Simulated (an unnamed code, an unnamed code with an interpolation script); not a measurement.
Rows from a G0W0 calculation on CsPbF3 (R3c) (unnamed code; G0W0 on LDA, plane waves, PAW; PAW set soft_1; 4×4×4 mesh, 734 empty bands, screening to 130 eV, PAW set soft_1 files), in eV. Spin-orbit coupling is left out.

| row | Σx | Σc | Vxc | Z |
| --- | --- | --- | --- | --- |
| A | -7.57 | -3.34 | -12.11 | 0.84 |
| B | -25.93 | 2.53 | -22.65 | 0.78 |
| C | -30.70 | 6.27 | -23.09 | 0.72 |
| D | -5.56 | -3.65 | -10.44 | 0.85 |
| E | -8.84 | -3.22 | -13.29 | 0.83 |
| F | -30.15 | 5.88 | -22.98 | 0.73 |

Q: Which rows are filled states and which are empty ones, and how can one tell?

Filled: B, C and F. Empty: A, D and E. The sign of Σc tells: for a filled state bare exchange, which holds its interaction with itself, lies below Vxc (Σx − Vxc is -3.3 eV or lower here) and screening gives part back as a positive Σc. For an empty state Σx lies above Vxc (+4.4 eV or more) and the Coulomb hole leaves Σc negative.

Cost of the run (unnamed code, G0W0, LDA, CsPbF3, 10 atoms, k-mesh 4×4×4, cutoff 420 eV, 734 empty bands, screening cutoff 130 eV, contour deformation): 4.2 min of wall time on 1 × NVIDIA H100 80GB HBM3 (shared by up to 6 runs) with 2 threads of AMD EPYC 7R13 (Zen 3), shared host.

[Runs of the session that timed out or met a known fault of the program may be left out.]

[Hosts, paths, dates, database ids (printed as entryN), source tags and the programs' standing remarks are cut or masked in the printed files.]
